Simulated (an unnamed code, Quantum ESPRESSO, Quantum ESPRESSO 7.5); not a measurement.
# Fe(100), 5 layers against a metal electrode

How does the Fermi level of Fe(100), 5 layers move as charge is added against a counter-electrode?

Program: Quantum ESPRESSO 7.5. Level of theory: plane-wave DFT, PBE, GBRV ultrasoft pseudopotentials (geometry by the unnamed code with PAW datasets; geometry under PBE). Results are calculated unless marked as measured.

**Measured values to reproduce.**

For Fe (clean (100) face), “Anisotropic work function of elemental crystals” (2019, arxiv:1902.07811) quotes earlier work: work function (clean (100) face) 4.75 eV.

**1. Set-up**

The cell holds 5 atoms: 5 Fe. Its edges and angles: a = 2.870 Å, b = 2.870 Å, c = 20.740 Å, α = 90.0°, β = 90.0°, γ = 90.0°. It derives from Fe. Vacuum lies along c.

**2. Geometry from the unnamed code**

A relaxation in the unnamed code fixes the structure of this slab for the runs on it.

Input file input.yaml:

```yaml
crystal:
  lattice:
    - [2.87, 0.0, 0.0]
    - [0.0, 2.87, 0.0]
    - [0.0, 0.0, 20.74]
  atoms:
    - { symbol: Fe, position: [0.0, 0.0, 0.3616200579], spin: 2.5 }
    - { symbol: Fe, position: [0.5, 0.5, 0.4308100289], spin: 2.5 }
    - { symbol: Fe, position: [0.0, 0.0, 0.5], spin: 2.5 }
    - { symbol: Fe, position: [0.5, 0.5, 0.5691899711], spin: 2.5 }
    - { symbol: Fe, position: [0.0, 0.0, 0.6383799421], spin: 2.5 }
magnetization:
  spin_polarized: true
kpoints:
  mp_grid: { grid: [8, 8, 1] }
hamiltonian:
  xc: pbe
scf:
  occupations: { method: fermi_dirac, width: 0.1 }
  convergence: { dr2_threshold: 1.0e-08 }
efield:
  axis: 3
  dipole_correction: true
  ramp_position: 0.97
  ramp_width: 0.04
relax:
  f_tol: 0.01
  constraints: [{ sites: [0, 1, 2] }]
output:
  write_potential: true
  write_density: true
  volumetric_format: npy
```

On the command line:

```bash
> dft run input.yaml --threads 4 --pin off --max-ram 8192MiB --backend cpu --events-out ev --progress --plain --runs-dir out
```

Numbers of over 12 decimals in the logs are rounded to 6 here.

The log of the run:

```text
Engine: dft, x86_64-unknown-linux-gnu
Pseudopotentials: kind: paw
Pseudopotential: Fe, paw, valence charge 16, recommended cutoff 420 eV (normal), Fe.paw
Functional definition: PBE
  parameter kappa = 0.804
  parameter beta = 0.066725
  exchange = pbe_x(kappa = kappa, mu = beta*pi^2/3)
  correlation = pbe_c(beta = beta)
Crystal: 5 atoms, lattice volume = 170.833 Å³
Basis set: ecut = 420 eV, 3337 PW (Γ), exchange–correlation on 40×40×288 points (8 copies of the dense FFT grid, shifted against one another)
Bands: 56, of which v1, the nominal top of the filled ones, is band 40 counted from 1 (39 counted from 0)
Symmetry: 8 space group operations
k-points: 15 of 64
Non-local potential: Fe, projectors of the file, l = 0: 3, l = 1: 2, l = 2: 3, l = 3: 1
PAW form: soft (Blöchl's): semilocal exchange-correlation on the pseudo side does not see the compensation charge
PAW one-centre angular grid: Fe, 590 points (default); XC on 64 Gauss nodes
Initial density: superposition of atomic densities (neutral atoms: chi_scale 0, normalization atom)
Starting moments: Σ|m| = 12.5 μB on 5 of 5 sites
Initial wavefunctions: pseudopotential atomic-orbital guess
Functional: x = pbe(κ = 0.804, μ = 0.219515), c = pbe(β = 0.066725)
SCF iter   1: F=—  HF=-22399.011840 eV  |F-HF|=—  |Δ(HF+E_count)|=         —  Δρ=4.68e-2 (↑1.92e-2 ↓4.68e-2)  dr2=1.36e1  dr2_m=1.14e0  M=12.623 μB ∫|m|=12.760 μB  β_m=1.00  ethr=3.10e-3  p=0.000 e·Å  D=6.62e-7 V/Å  ΔV_dip=-0.00 eV  dr2_dipole=1.70e-8  V_vac-E_F(+/−)=7.33/7.33 eV  ⟨swp⟩=10.1  Hψ=8280  notcnv=0  defer=26
Mixer restart at iter 1: flushing history
efield: sawtooth ramp at fractional position 0.9700 (set: `efield.ramp_position`, or a place that a band, a saddle search or an elastic batch's reference lends), width 0.0400; the density the first Hamiltonian is built on has a dipole p = 0.000 e·Å; the dipole correction subtracts the counter field D = 6.62e-7 V/Å, which shifts the + side's vacuum level by -0.00 eV against the − side's; the planar-averaged density in the ramp window peaks in size at 2.8e-6 e/Å³
preconditioner: auto → LDOS  [metal: Δε(μ)=0.022 eV  Ē_g=6.367 eV  σ=0.100 eV  W_gap=0.06  n_scr=42 (ndim 8)  ℏωp=18.0 eV  f_vac=0.560  D(μ)=7.09/eV (n_scr^D=62)]
spin=Collinear: LDOS preconditioning applied to the charge; magnetization (m = ρ↑ − ρ↓) channel mixes plain (no charge-response kernel on spin).
SCF iter   2: F=—  HF=-22397.273188 eV  |F-HF|=—  |Δ(HF+E_count)|=    1.74e0  Δρ=1.39e-2 (↑1.39e-2 ↓1.19e-2)  dr2=2.52e0  dr2_m=1.25e-1  M=12.861 μB ∫|m|=13.242 μB  β_m=0.36  ethr=3.10e-3  p=0.000 e·Å  D=5.36e-5 V/Å  ΔV_dip=-0.00 eV  dr2_dipole=4.79e-6  V_vac-E_F(+/−)=5.72/5.72 eV  ⟨swp⟩=3.0  Hψ=3079  notcnv=0  defer=67
density mixer auto → msr1: a metal under ldos (density of states about μ 2.84 of a free-electron gas's, 42 screened modes)
SCF iter   3: F=—  HF=-22398.667745 eV  |F-HF|=—  |Δ(HF+E_count)|=    1.39e0  Δρ=7.27e-3 (↑7.27e-3 ↓4.70e-3)  dr2=2.09e-1  dr2_m=2.72e-2  M=12.907 μB ∫|m|=13.410 μB  β_m=0.46  ethr=3.10e-3  p=0.000 e·Å  D=1.38e-4 V/Å  ΔV_dip=-0.00 eV  dr2_dipole=1.05e-5  V_vac-E_F(+/−)=4.58/4.58 eV  ⟨swp⟩=2.7  Hψ=2432  notcnv=0  defer=71
SCF iter   4: F=—  HF=-22399.654055 eV  |F-HF|=—  |Δ(HF+E_count)|=         —  Δρ=8.11e-3 (↑8.11e-3 ↓6.39e-3)  dr2=4.35e-2  dr2_m=7.05e-2  M=13.309 μB ∫|m|=13.874 μB  β_m=0.46  ethr=2.62e-4  p=0.000 e·Å  D=1.53e-4 V/Å  ΔV_dip=-0.00 eV  dr2_dipole=6.22e-6  V_vac-E_F(+/−)=3.98/3.99 eV  ⟨swp⟩=3.1  Hψ=2936  notcnv=0  defer=73
SCF iter   5: F=—  HF=-22399.846480 eV  |F-HF|=—  |Δ(HF+E_count)|=   1.92e-1  Δρ=3.67e-3 (↑3.67e-3 ↓3.02e-3)  dr2=1.29e-2  dr2_m=1.52e-2  M=13.286 μB ∫|m|=13.875 μB  β_m=0.64  ethr=5.43e-5  p=0.000 e·Å  D=1.32e-4 V/Å  ΔV_dip=-0.00 eV  dr2_dipole=2.28e-6  V_vac-E_F(+/−)=3.80/3.81 eV  ⟨swp⟩=2.7  Hψ=3584  notcnv=0  defer=74
SCF iter   6: F=—  HF=-22399.879822 eV  |F-HF|=—  |Δ(HF+E_count)|=   3.33e-2  Δρ=2.23e-3 (↑2.23e-3 ↓1.60e-3)  dr2=5.71e-3  dr2_m=4.44e-3  M=13.341 μB ∫|m|=13.931 μB  β_m=0.73  ethr=1.61e-5  p=0.000 e·Å  D=4.60e-5 V/Å  ΔV_dip=-0.00 eV  dr2_dipole=9.43e-8  V_vac-E_F(+/−)=3.85/3.85 eV  ⟨swp⟩=2.5  Hψ=3342  notcnv=0  defer=74
SCF iter   7: F=—  HF=-22399.880328 eV  |F-HF|=—  |Δ(HF+E_count)|=   5.05e-4  Δρ=5.50e-4 (↑5.50e-4 ↓4.35e-4)  dr2=6.26e-4  dr2_m=1.72e-4  M=13.332 μB ∫|m|=13.927 μB  β_m=0.75  ethr=7.14e-6  p=0.000 e·Å  D=1.46e-5 V/Å  ΔV_dip=-0.00 eV  dr2_dipole=2.40e-8  V_vac-E_F(+/−)=3.84/3.84 eV  ⟨swp⟩=2.1  Hψ=2813  notcnv=0  defer=74
SCF iter   8: F=—  HF=-22399.880758 eV  |F-HF|=—  |Δ(HF+E_count)|=   4.31e-4  Δρ=2.68e-4 (↑2.68e-4 ↓2.49e-4)  dr2=2.33e-4  dr2_m=2.91e-5  M=13.335 μB ∫|m|=13.932 μB  β_m=0.70  ethr=7.82e-7  p=0.000 e·Å  D=9.76e-6 V/Å  ΔV_dip=-0.00 eV  dr2_dipole=2.13e-8  V_vac-E_F(+/−)=3.84/3.84 eV  ⟨swp⟩=3.4  Hψ=3671  notcnv=0  defer=76
SCF iter   9: F=—  HF=-22399.880778 eV  |F-HF|=—  |Δ(HF+E_count)|=   1.99e-5  Δρ=1.06e-4 (↑8.52e-5 ↓1.06e-4)  dr2=2.55e-5  dr2_m=9.43e-6  M=13.337 μB ∫|m|=13.935 μB  β_m=0.85  ethr=2.91e-7  p=0.000 e·Å  D=6.43e-6 V/Å  ΔV_dip=-0.00 eV  dr2_dipole=2.50e-9  V_vac-E_F(+/−)=3.84/3.84 eV  ⟨swp⟩=2.2  Hψ=2685  notcnv=0  defer=76
SCF iter  10: F=—  HF=-22399.880798 eV  |F-HF|=—  |Δ(HF+E_count)|=   1.98e-5  Δρ=6.55e-5 (↑6.55e-5 ↓2.71e-5)  dr2=1.02e-5  dr2_m=1.08e-6  M=13.339 μB ∫|m|=13.936 μB  β_m=0.76  ethr=3.19e-8  p=0.000 e·Å  D=1.42e-6 V/Å  ΔV_dip=-0.00 eV  dr2_dipole=1.88e-9  V_vac-E_F(+/−)=3.85/3.85 eV  ⟨swp⟩=2.2  Hψ=2869  notcnv=0  defer=77
SCF iter  11: F=—  HF=-22399.880797 eV  |F-HF|=—  |Δ(HF+E_count)|=   1.53e-6  Δρ=4.13e-5 (↑4.13e-5 ↓2.27e-5)  dr2=3.51e-6  dr2_m=5.89e-7  M=13.339 μB ∫|m|=13.936 μB  β_m=0.68  ethr=1.28e-8  p=0.000 e·Å  D=1.87e-6 V/Å  ΔV_dip=-0.00 eV  dr2_dipole=1.91e-10  V_vac-E_F(+/−)=3.85/3.85 eV  ⟨swp⟩=2.2  Hψ=2588  notcnv=0  defer=77
SCF iter  12: F=—  HF=-22399.880796 eV  |F-HF|=—  |Δ(HF+E_count)|=   4.28e-7  Δρ=5.73e-6 (↑4.47e-6 ↓5.73e-6)  dr2=7.19e-8  dr2_m=2.44e-8  M=13.339 μB ∫|m|=13.936 μB  β_m=0.83  ethr=4.39e-9  p=0.000 e·Å  D=9.97e-7 V/Å  ΔV_dip=-0.00 eV  dr2_dipole=6.56e-11  V_vac-E_F(+/−)=3.85/3.85 eV  ⟨swp⟩=2.6  Hψ=2629  notcnv=0  defer=77
SCF iter  13: F=—  HF=-22399.880796 eV  |F-HF|=—  |Δ(HF+E_count)|=   8.68e-8  Δρ=1.74e-6 (↑1.74e-6 ↓1.17e-6)  dr2=8.62e-9  dr2_m=1.87e-9  M=13.339 μB ∫|m|=13.936 μB  β_m=0.84  ethr=8.99e-11  p=0.000 e·Å  D=1.29e-6 V/Å  ΔV_dip=-0.00 eV  dr2_dipole=3.80e-11  V_vac-E_F(+/−)=3.85/3.85 eV  ⟨swp⟩=2.8  Hψ=2873  notcnv=0  defer=77
[...]
SCF 3 converged in 12 iterations: F = -22399.900207 eV  dr2 = 4.13e-10
relax step   3: F+E_penalty+E_count = -22399.90020725 eV  Δ(F+E_penalty+E_count) = -5.428e-3 eV  max|allowed force component| = 1.399e-2 eV/Å  Δτ_max = 0.0414 Å  (12 SCF iters, accepted)
SCF iter   1: F=—  HF=-22399.900229 eV  |F-HF|=—  |Δ(HF+E_count)|=         —  Δρ=1.41e-4 (↑1.34e-4 ↓1.41e-4)  dr2=1.89e-5  dr2_m=2.60e-5  M=13.261 μB ∫|m|=13.833 μB  β_m=1.00  ethr=2.87e-7  p=-0.001 e·Å  D=-1.05e-3 V/Å  ΔV_dip=0.02 eV  dr2_dipole=1.63e-6  V_vac-E_F(+/−)=3.87/3.85 eV  ⟨swp⟩=3.1  Hψ=3275  notcnv=0  defer=77
efield: sawtooth ramp at fractional position 0.9700 (set: `efield.ramp_position`, or a place that a band, a saddle search or an elastic batch's reference lends), width 0.0400; the density the first Hamiltonian is built on has a dipole p = -0.001 e·Å; the dipole correction subtracts the counter field D = -1.05e-3 V/Å, which shifts the + side's vacuum level by +0.02 eV against the − side's; the planar-averaged density in the ramp window peaks in size at 1.9e-5 e/Å³
preconditioner: auto → LDOS  [metal: Δε(μ)=0.011 eV  Ē_g=5.908 eV  σ=0.100 eV  W_gap=0.03  n_scr=10 (ndim 8)  ℏωp=18.0 eV  f_vac=0.579  D(μ)=5.50/eV (n_scr^D=42)]
spin=Collinear: LDOS preconditioning applied to the charge; magnetization (m = ρ↑ − ρ↓) channel mixes plain (no charge-response kernel on spin).
SCF iter   2: F=—  HF=-22399.900222 eV  |F-HF|=—  |Δ(HF+E_count)|=   6.53e-6  Δρ=2.93e-5 (↑2.85e-5 ↓2.93e-5)  dr2=8.11e-6  dr2_m=1.12e-7  M=13.261 μB ∫|m|=13.833 μB  β_m=0.32  ethr=2.36e-8  p=-0.001 e·Å  D=-1.07e-3 V/Å  ΔV_dip=0.02 eV  dr2_dipole=2.45e-6  V_vac-E_F(+/−)=3.87/3.85 eV  ⟨swp⟩=2.0  Hψ=2803  notcnv=0  defer=77
density mixer auto → msr1: a metal under ldos (density of states about μ 2.52 of a free-electron gas's, 42 screened modes)
SCF iter   3: F=—  HF=-22399.900223 eV  |F-HF|=—  |Δ(HF+E_count)|=   3.74e-7  Δρ=2.26e-5 (↑2.26e-5 ↓1.54e-5)  dr2=3.72e-6  dr2_m=1.26e-7  M=13.261 μB ∫|m|=13.833 μB  β_m=0.60  ethr=1.01e-8  p=-0.001 e·Å  D=-1.07e-3 V/Å  ΔV_dip=0.02 eV  dr2_dipole=1.05e-6  V_vac-E_F(+/−)=3.87/3.85 eV  ⟨swp⟩=1.2  Hψ=1685  notcnv=0  defer=77
SCF iter   4: F=—  HF=-22399.900224 eV  |F-HF|=—  |Δ(HF+E_count)|=   1.35e-6  Δρ=1.34e-5 (↑1.34e-5 ↓7.96e-6)  dr2=4.93e-7  dr2_m=1.35e-7  M=13.261 μB ∫|m|=13.833 μB  β_m=0.79  ethr=4.65e-9  p=-0.001 e·Å  D=-1.03e-3 V/Å  ΔV_dip=0.02 eV  dr2_dipole=1.12e-7  V_vac-E_F(+/−)=3.87/3.85 eV  ⟨swp⟩=2.0  Hψ=2225  notcnv=0  defer=77
SCF iter   5: F=—  HF=-22399.900225 eV  |F-HF|=—  |Δ(HF+E_count)|=   3.65e-7  Δρ=8.33e-6 (↑8.33e-6 ↓5.54e-6)  dr2=2.51e-7  dr2_m=2.64e-8  M=13.261 μB ∫|m|=13.833 μB  β_m=0.71  ethr=6.16e-10  p=-0.001 e·Å  D=-1.01e-3 V/Å  ΔV_dip=0.02 eV  dr2_dipole=3.87e-8  V_vac-E_F(+/−)=3.87/3.85 eV  ⟨swp⟩=2.1  Hψ=2886  notcnv=0  defer=77
SCF iter   6: F=—  HF=-22399.900225 eV  |F-HF|=—  |Δ(HF+E_count)|=   1.34e-8  Δρ=2.75e-6 (↑2.75e-6 ↓1.73e-6)  dr2=2.25e-8  dr2_m=3.42e-9  M=13.261 μB ∫|m|=13.833 μB  β_m=0.66  ethr=3.13e-10  p=-0.001 e·Å  D=-1.00e-3 V/Å  ΔV_dip=0.02 eV  dr2_dipole=2.02e-9  V_vac-E_F(+/−)=3.87/3.85 eV  ⟨swp⟩=2.5  Hψ=2837  notcnv=0  defer=77
SCF iter   7: F=—  HF=-22399.900225 eV  |F-HF|=—  |Δ(HF+E_count)|=   3.13e-9  Δρ=1.37e-6 (↑1.37e-6 ↓5.40e-7)  dr2=2.23e-9  dr2_m=1.08e-9  M=13.261 μB ∫|m|=13.833 μB  β_m=0.62  ethr=2.81e-11  p=-0.001 e·Å  D=-1.00e-3 V/Å  ΔV_dip=0.02 eV  dr2_dipole=9.13e-11  V_vac-E_F(+/−)=3.87/3.85 eV  ⟨swp⟩=2.6  Hψ=3029  notcnv=0  defer=77
SCF iter   8: F=-22399.900225 eV  HF=-22399.900225 eV  |F-HF|=3.62e-9  |Δ(HF+E_count)|=  4.80e-10  Δρ=8.60e-7 (↑6.35e-7 ↓8.60e-7)  dr2=3.80e-9  dr2_m=6.29e-11  M=13.261 μB ∫|m|=13.833 μB  ethr=2.79e-12  p=-0.001 e·Å  D=-1.00e-3 V/Å  ΔV_dip=0.02 eV  dr2_dipole=4.40e-12  V_vac-E_F(+/−)=3.87/3.85 eV  ⟨swp⟩=6.1  Hψ=9372  notcnv=0
SCF 4 converged in 8 iterations: F = -22399.900225 eV  dr2 = 3.80e-9
relax step   4: F+E_penalty+E_count = -22399.90022451 eV  Δ(F+E_penalty+E_count) = -1.726e-5 eV  max|allowed force component| = 5.406e-5 eV/Å  Δτ_max = 0.0021 Å  (8 SCF iters, accepted)
NSCF: frozen V_eff on 15 k-points
the band table was solved once a step of the walk had ended and its energy, with any forces and stress, was formed, with the checks that follow a solve (8582 applications of the Hamiltonian). They found nothing against the state; the energy, forces and stress were not computed again (output.eigenvalues in the input reference)
WARN: The output density's exchange-correlation potential varies sharply where the density is thin. Do not read a vacuum level from v_tot or v_xc, or from such a field of the output density. On a cell that repeats whose density bears no net charge and no dipole along the vacuum's axis use v_es (v_loc + v_h of the components); under efield.dipole_correction with no amplitude use v_es + v_field, which holds any externa [...]
SCF converged after 8 iterations
Magnetization: 13.2610 μB (46.6305 up, 33.3695 down)
Absolute magnetization: 13.8337 μB (∫|ρ↑−ρ↓|, with the PAW one-centre terms)
Spin contamination: 0.2293 ħ² per cell (⟨S²⟩ above its minimum at these occupations)
Per-site moments (μB) at R_I (Å): [(2.971564, 1.025266), (2.395068, 1.025266), (2.522906, 1.025266), (2.316423, 1.005420), (2.923244, 1.005420)]
Free energy (F): -22399.900225 eV
Harris-Foulkes:  -22399.900225 eV  (|F-HF|=3.62e-9)
Internal energy: -22399.718878 eV  (E = F + TS)
E sigma→0 (E₀):  -22399.809551 eV
Entropy (-TS):   -0.181347 eV (-36.269 meV/atom)
Fermi energy:    3.786171 eV
Dipole field:    D = -0.000999 V/Å  (p = -0.000943 e·Å, saw-weighted, corrected)
Work function:   Φ+ = 3.8701 eV   Φ− = 3.8494 eV
Levels:          The Fermi level and band energies are counted from a zero that moves with the ramp; work functions are not
--- Per-component energies (eV) ---
  E_band       = -2242.090228
  E_kinetic    = 1739.525174
  E_local      = -117044.120380  (includes V_loc(G=0)·N_el)
  E_nonlocal   = 1108.793246
  E_hartree    = 57106.377722
  E_xc         = -581.942257
  E_vxc        = -748.760721  (∫ρ·V_xc dr)
  E_paw        = -6841.350291  (= ΣΔE_a)
  E_vpaw       = -1510.302009  (= ΣTr[D̂ρ^β])
  E_aug_tail   = 0.004073  (compensation charges beyond the density's cutoff)
  E_efield     = 0.000000  (sawtooth field / dipole correction)
  E_vefield    = 0.015321  (∫n·V_field dr)
  E_ewald      = 42112.993835
  E_smearing   = -0.181347  (= −TS)
  E_closure    = 0.000000  (closes the sum)
  Σ components = -22399.900225   (vs F -22399.900225, Δ=0.00e0)
--- Forces (eV/Å), atoms counted from 1 ---
  atom   1  Fe     0.00000000     0.00000000     0.45101577
  atom   2  Fe     0.00000000     0.00000000    -0.36551681
  atom   3  Fe    -0.00000000     0.00000000    -0.08546863
  atom   4  Fe     0.00000000     0.00000000    -0.00005406
  atom   5  Fe    -0.00000000     0.00000000     0.00000871
  max |Σ_I F_I| component: 1.50e-5 eV/Å
--- Band table (eV; the first three rows and the last of 30) ---
  k-point 0 ↑: bands = [... 36 lower, 1.6642, 1.7659, 1.8794, 2.2232, 2.3568, 2.4301, 2.4301, 2.8276, ... 12 higher]
  k-point 1 ↑: bands = [... 36 lower, 1.8930, 1.9399, 1.9562, 2.1491, 2.3844, 2.4025, 2.7469, 2.7945, ... 12 higher]
  k-point 2 ↑: bands = [... 36 lower, 1.9878, 2.1087, 2.1629, 2.3767, 2.4024, 2.4939, 2.6334, 2.8431, ... 12 higher]
  k-point 14 ↓: bands = [... 36 lower, 5.1418, 5.4884, 5.5822, 5.6241, 5.6274, 5.7043, 5.7321, 5.7712, ... 12 higher]
--- Relaxed structure (4 steps of the walk, 4 accepted, 0 SCFs on fresh bases) ---
  F+E_penalty+E_count = -22399.90022451 eV   max|allowed force component| = 5.406e-5 eV/Å
  atoms:
    - { symbol: Fe, position: [0.0, 0.0, 0.3616200579] }
    - { symbol: Fe, position: [0.5, 0.5, 0.4308100289] }
    - { symbol: Fe, position: [0.0, 0.0, 0.500000] }
    - { symbol: Fe, position: [0.5, 0.5, 0.569345] }
    - { symbol: Fe, position: [0, 0.0, 0.634435] }
```

Run time: 53 s. Hardware: 4 threads of Intel Xeon Platinum 8259CL at 2.50GHz (Skylake/Cascade Lake), shared host; peak memory 0.7 GiB; 3.2 min of CPU time.

Step by step:

| step | energy less that of the first step (eV) | largest force component (eV/Å) |
| --- | --- | --- |
| 1 | 0.0000 | 0.4445 |
| 2 | -0.0140 | 0.2414 |
| 3 | -0.0194 | 0.0140 |
| 4 | -0.0194 | 0.0001 |

The atoms that moved most (Å):

| atom | dx | dy | dz | length |
| --- | --- | --- | --- | --- |
| Fe5 | 0.000 | 0.000 | -0.082 | 0.082 |

The relaxation lowers the energy by 4 meV an atom. Held were the atoms numbered 1, 2 and 3; the forces quoted are those on the free ones.

Numbers from this step:

* free energy: -22399.9002 eV
* energy at zero smearing: -22399.8096 eV
* smearing term TS: 0.1813 eV
* Fermi energy: 3.786 eV
* magnetization: 13.26 μB
* absolute magnetization: 13.83 μB
* site moments: 2.972, 2.395, 2.523, 2.316, 2.923 μB
* symmetry operations: 8
* work function of the upper face: 3.870 eV
* work function of the lower face: 3.849 eV
* dipole along the normal: -9.43e-4 e·Å

[end of part 1 of 9]

[Logs are printed without paths, hosts, clocks, repeated set-up lines and the standing remarks that a program may print on its own settings, such as how far it seeks lower states.]

[Hosts, paths, dates, database ids (printed as entryN), source tags and the programs' standing remarks are cut or masked in the printed files.]

[Maps of the electrostatic potential energy from the unnamed code leave out the sawtooth potential of an applied field or a dipole correction, so their vacuum need not be flat; planar profiles and work functions include it.]
